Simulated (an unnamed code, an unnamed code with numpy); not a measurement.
# ZrO2 (Cubic zirconia): deformation potentials from strained cells, part 2 of 2

Aim: how do the band edges of ZrO2 (Cubic zirconia) move and split under small strains? The cell was relaxed beforehand at this level; its volume lies 0.3 % under that of the starting entry.

unnamed code; DFT PBEsol, scalar-relativistic, plane waves, PAW; PAW set soft_1.

So far. Step 6 (Strained cell: along z, +0.5 %): At this level the gap is 3.28 eV on the k-mesh of the self-consistent run, which can miss the band edges. Step 7 (Strained cell: along z, -0.5 %): The run ends at a pressure of 1.29 GPa.

The database entry behind the starting cell differs from later determinations by our own check (about 0.5 % short), so it need not match the best structure at ambient conditions.

## (8) Strained cell: shear along [111], +0.5 %

A shear along [111] gives the trigonal potential and C44. The ions follow it, since the sublattices can shift against each other.

The cell differs from the one that the last finished run ended in (a 3.572 → 3.599 Å, b 3.572 → 3.599 Å, c 3.581 → 3.599 Å, α 59.9 → 59.3°, β 59.9 → 59.3°, γ 60.2 → 59.3°).

input.yaml

```yaml
crystal:
  lattice:
    - [0.0253209925, 2.54475975, 2.54475975]
    - [2.54475975, 0.0253209925, 2.54475975]
    - [2.54475975, 2.54475975, 0.0253209925]
  atoms:
    - { symbol: Zr, position: [0.0, 0.0, 0.0] }
    - { symbol: O, position: [0.25, 0.25, 0.25] }
    - { symbol: O, position: [0.75, 0.75, 0.75] }
kpoints:
  mp_grid: { grid: [6, 6, 6] }
hamiltonian:
  xc: pbesol
  pseudopotentials: { kind: paw, paw: { folder: soft_1 }, xc_functional: pbe }
scf:
  occupations: { method: gaussian, width: 0.01 }
  n_extra_bands: 7
output:
  forces: true
  stress: true
  eigenvalues: true
  eigenstates:
    kpoints:
      - [0.0, 0.0, 0.0]
      - [0.0, 0.5, 0.5]
      - [0.5, 0.0, 0.5]
      - [0.5, 0.5, 0.0]
      - [0.0, -0.247125765, 0.247133272]
      - [-0.247125765, 0.0, 0.247133272]
      - [-0.247125765, 0.247133272, 0.0]
      - [-0.247125765, -0.494259037, -0.247125765]
      - [-0.247125765, -0.247125765, -0.494259037]
      - [-0.494259037, -0.247125765, -0.247125765]
      - [0.0, 0.5, 0.5]
      - [0.5, 0.0, 0.5]
      - [0.5, 0.5, 0.0]
  write_potential: true
  volumetric_format: npy
basis:
  ecutwfc: 600.0
relax:
  adjacent_minimum: "off"
  f_tol: 0.002
  max_steps: 30
```

Launch:

```console
dft run input.yaml --threads 8 --pin off --max-ram 16384MiB --backend cpu --events-out ev --progress --plain --runs-dir out
```

Numbers of over 12 decimals in the logs are rounded to 6 here.

Output:

```text
[...]
k-point 31: bands = [... 8 lower, 9.6002, 9.7074, 10.5322, 10.5322, 16.1898, 16.1898, 18.3007, 20.8827, ... 3 higher]
--- Relaxed structure (3 steps of the walk, 3 accepted, 0 SCFs on fresh bases) ---
  F+E_penalty+E_count = -5255.66515110 eV   max|allowed force component| = 2.267e-6 eV/Å
  atoms:
    - { symbol: Zr, position: [0, 0, 0] }
    - { symbol: O, position: [0.249289, 0.249289, 0.249289] }
    - { symbol: O, position: [0.750711, 0.750711, 0.750711] }
[key lines of the parts left out:]
SCF converged after 4 iterations
Free energy (F): -5255.665151 eV
Fermi energy:    13.880368 eV
P = ⅓ Tr σ = 0.0413 GPa (0.413 kbar)
```

Elapsed: 1.3 s, on 8 threads of Arm Neoverse V1, shared host; peak memory 0.38 GiB.

From the run's Fermi level; bands 1 to 12 are filled. Levels at the listed points:

```
     k1       k2       k3  band 10 (eV)  band 11 (eV)  band 12 (eV)  band 13 (eV)  band 14 (eV)  band 15 (eV)
      0        0        0        -2.224        -2.224        -2.191         1.666         1.666         4.813
      0      0.5      0.5        -3.265        -3.165        -1.666         2.098         3.113         4.286
    0.5        0      0.5        -3.265        -3.165        -1.666         2.098         3.113         4.286
    0.5      0.5        0        -3.265        -3.165        -1.666         2.098         3.113         4.286
      0  -0.2471   0.2471        -4.359        -3.736        -2.282         2.163         3.046         5.147
-0.2471        0   0.2471        -4.359        -3.736        -2.282         2.163         3.046         5.147
-0.2471   0.2471        0        -4.359        -3.736        -2.282         2.163         3.046         5.147
-0.2471  -0.4943  -0.2471        -4.304        -3.758        -2.248         2.087         3.072         5.113
-0.2471  -0.2471  -0.4943        -4.304        -3.758        -2.248         2.087         3.072         5.113
-0.4943  -0.2471  -0.2471        -4.304        -3.758        -2.248         2.087         3.072         5.113
      0      0.5      0.5        -3.265        -3.165        -1.666         2.098         3.113         4.286
    0.5        0      0.5        -3.265        -3.165        -1.666         2.098         3.113         4.286
    0.5      0.5        0        -3.265        -3.165        -1.666         2.098         3.113         4.286
```

## (9) Strained cell: shear along [111], -0.5 %

The same strain reversed: the difference of the two runs gives the linear term.

The cell differs from the one that the last finished run ended in (a 3.599 → 3.563 Å, b 3.599 → 3.563 Å, c 3.599 → 3.563 Å, α 59.3 → 60.7°, β 59.3 → 60.7°, γ 59.3 → 60.7°).

input.yaml: that of step 8 with these lines changed.

```diff
@@ -2,5 +2,5 @@
   lattice:
-    - [0.0253209925, 2.54475975, 2.54475975]
-    - [2.54475975, 0.0253209925, 2.54475975]
-    - [2.54475975, 2.54475975, 0.0253209925]
+    - [-0.0253209925, 2.5194387574, 2.5194387574]
+    - [2.5194387574, -0.0253209925, 2.5194387574]
+    - [2.5194387574, 2.5194387574, -0.0253209925]
   atoms:
```

Output:

```text
[...]
Crystal: 3 atoms, lattice volume = 32.467 Å³
Basis set: ecut = 600 eV, 1067 PW (Γ), exchange–correlation on 60×60×60 points (8 copies of the dense FFT grid, shifted against one another)
Bands: 19, of which v1, the nominal top of the filled ones, is band 12 counted from 1 (11 counted from 0)
Symmetry: 12 space group operations
[...]
--- Relaxed structure (3 steps of the walk, 3 accepted, 0 SCFs on fresh bases) ---
  F+E_penalty+E_count = -5255.66513037 eV   max|allowed force component| = 1.151e-3 eV/Å
  atoms:
    - { symbol: Zr, position: [-1.1533552201654718e-19, -1.1533552201654723e-19, -1.1533552201654716e-19] }
    - { symbol: O, position: [0.250805, 0.250805, 0.250805] }
    - { symbol: O, position: [0.749195, 0.749195, 0.749195] }
[key lines of the parts left out:]
SCF converged after 3 iterations
Free energy (F): -5255.665130 eV
Fermi energy:    13.880397 eV
P = ⅓ Tr σ = 0.0384 GPa (0.384 kbar)
```

Wall time 1.3 s (8 threads); peak memory 0.37 GiB.

From the run's Fermi level; bands 1 to 12 are filled. Levels at the listed points:

```csv
k1,k2,k3,band 10 (eV),band 11 (eV),band 12 (eV),band 13 (eV),band 14 (eV),band 15 (eV)
0,0,0,-2.235,-2.202,-2.202,1.666,1.666,4.813
0,0.5,0.5,-3.263,-3.167,-1.666,2.098,3.113,4.287
0.5,0,0.5,-3.263,-3.167,-1.666,2.098,3.113,4.287
0.5,0.5,0,-3.263,-3.167,-1.666,2.098,3.113,4.287
0,-0.2471,0.2471,-4.304,-3.759,-2.25,2.085,3.074,5.116
-0.2471,0,0.2471,-4.304,-3.759,-2.25,2.085,3.074,5.116
-0.2471,0.2471,0,-4.304,-3.759,-2.25,2.085,3.074,5.116
-0.2471,-0.4943,-0.2471,-4.359,-3.736,-2.28,2.166,3.044,5.146
-0.2471,-0.2471,-0.4943,-4.359,-3.736,-2.28,2.166,3.044,5.146
-0.4943,-0.2471,-0.2471,-4.359,-3.736,-2.28,2.166,3.044,5.146
0,0.5,0.5,-3.263,-3.167,-1.666,2.098,3.113,4.287
0.5,0,0.5,-3.263,-3.167,-1.666,2.098,3.113,4.287
0.5,0.5,0,-3.263,-3.167,-1.666,2.098,3.113,4.287
```

The relaxation ends 0.3 meV an atom lower, with a largest force component of 0.0012 eV/Å.

## (10) Deformation potentials

Levels of different cells share no zero. Differences between bands need none; single edges are taken against the potential at the nuclei and a deep semicore band.

This step: DFT PBEsol, scalar-relativistic, plane waves, PAW; PAW set soft_1 (unnamed code with numpy post-processing).

Numbers from this step:

```
bulk modulus                            : 254.6 GPa
conduction volume potential             : 2.307 eV, from the deepest semicore band
valence volume potential                : 4.922 eV, from the deepest semicore band
C11                                     : 550 GPa
C12                                     : 106.7 GPa
C44                                     : 66.7 GPa
Ξu of the X valleys                     : -1.632 eV, Herring-Vogt Xi_u of that conduction valley
effective acoustic potentials           : 2.31 eV, electrons, as the scattering model takes them: the volume part, with a shear part where a uniaxial potential or b and d were obtained; below cubic symmetry the r.m.s. over the strain directions that were run, each counted once
volume deformation potential of the gap : -2.615 eV, dE_gap/dlnV
pressure coefficient of the gap         : 10.3 meV/GPa
```

Central differences at +-0.005; hydro per unit volume strain; trig: xy = yz = xz; mean over a degenerate set; potential at the nuclei: smooth potential under a Gaussian of 0.2 Å, mean over atoms; neither reference gives absolute potentials. Deformation, by row:

| strain | band | point | kx (Å⁻¹) | ky (Å⁻¹) | kz (Å⁻¹) | dE/d(strain), from the electrostatic potential at the nuclei (eV) | the same from the deepest semicore band (eV) | lowest branch less the mean (eV) | highest branch less the mean (eV) |
| --- | --- | --- | --- | --- | --- | --- | --- | --- | --- |
| hydro | conduction | Γ | 0 | 0 | 0 | -0.232 | 2.307 | 0 | 0 |
| hydro | conduction | X | -1.241 | 0 | 0 | -1.102 | 1.437 | - | - |
| hydro | conduction | Γ-K 0.66 | 0 | 0.613 | -0.613 | -0.88 | 1.66 | - | - |
| hydro | valence | X | -1.241 | 0 | 0 | 2.382 | 4.922 | - | - |
| zz | conduction | Γ | 0 | 0 | 0 | -0.232 | 2.308 | -4.853 | 4.853 |
| zz | conduction | X | -1.241 | 0 | 0 | -0.558 | 1.982 | - | - |
| zz | conduction | X | 0 | 0 | -1.241 | -2.19 | 0.35 | - | - |
| zz | conduction | Γ-K 0.66 | 0 | 0.613 | -0.613 | -3.549 | -1.009 | - | - |
| zz | conduction | Γ-K 0.66 | 0.613 | -0.613 | 0 | 4.455 | 6.995 | - | - |
| zz | valence | X | -1.241 | 0 | 0 | 6.038 | 8.578 | - | - |
| zz | valence | X | 0 | 0 | -1.241 | -4.932 | -2.393 | - | - |
| trig | conduction | Γ | 0 | 0 | 0 | 0.002 | 0.001 | 0 | 0 |
| trig | conduction | X | -1.241 | 0 | 0 | -0.013 | -0.014 | - | - |
| trig | conduction | Γ-K 0.66 | 0 | 0.613 | -0.613 | 7.859 | 7.858 | - | - |
| trig | conduction | Γ-K 0.66 | -0.613 | 0 | -0.613 | -7.86 | -7.86 | - | - |
| trig | valence | X | -1.241 | 0 | 0 | -0.008 | -0.009 | - | - |

One per cent more volume, by uniform scaling, moves the gap of 3.33 eV by -26 meV.

## (11) Results

```
bulk modulus                            : 254.6 GPa
conduction volume potential             : 2.307 eV, from the deepest semicore band
valence volume potential                : 4.922 eV, from the deepest semicore band
C11                                     : 550 GPa
C12                                     : 106.7 GPa
C44                                     : 66.7 GPa
Ξu of the X valleys                     : -1.632 eV, Herring-Vogt Xi_u of that conduction valley
effective acoustic potentials           : 2.31 eV, electrons, as the scattering model takes them: the volume part, with a shear part where a uniaxial potential or b and d were obtained; below cubic symmetry the r.m.s. over the strain directions that were run, each counted once
volume deformation potential of the gap : -2.615 eV, dE_gap/dlnV
pressure coefficient of the gap         : 10.3 meV/GPa
```

What this shows: The gap changes by -2.62 eV per unit of uniform volume strain, and by 10 meV per GPa of hydrostatic pressure. Uniform shrinking of the cell opens the gap. Strain of the matching symmetry splits the higher X valleys, which are nearly empty at low doping. Differences between bands need no reference. Shifts of a single edge depend on the reference, and neither one used here is absolute. Spin–orbit coupling is left out, which can shift and split bands of the heavier elements. The PAW files were made for PBE, whichever functional acts on the valence electrons.

[Launcher and loader lines and one remark on files are left out of these logs.]

[Logs are printed without paths, hosts, clocks, repeated set-up lines and the standing remarks that a program may print on its own settings, such as how far it seeks lower states.]

[Hosts, paths, dates, database ids (printed as entryN), source tags and the programs' standing remarks are cut or masked in the printed files.]
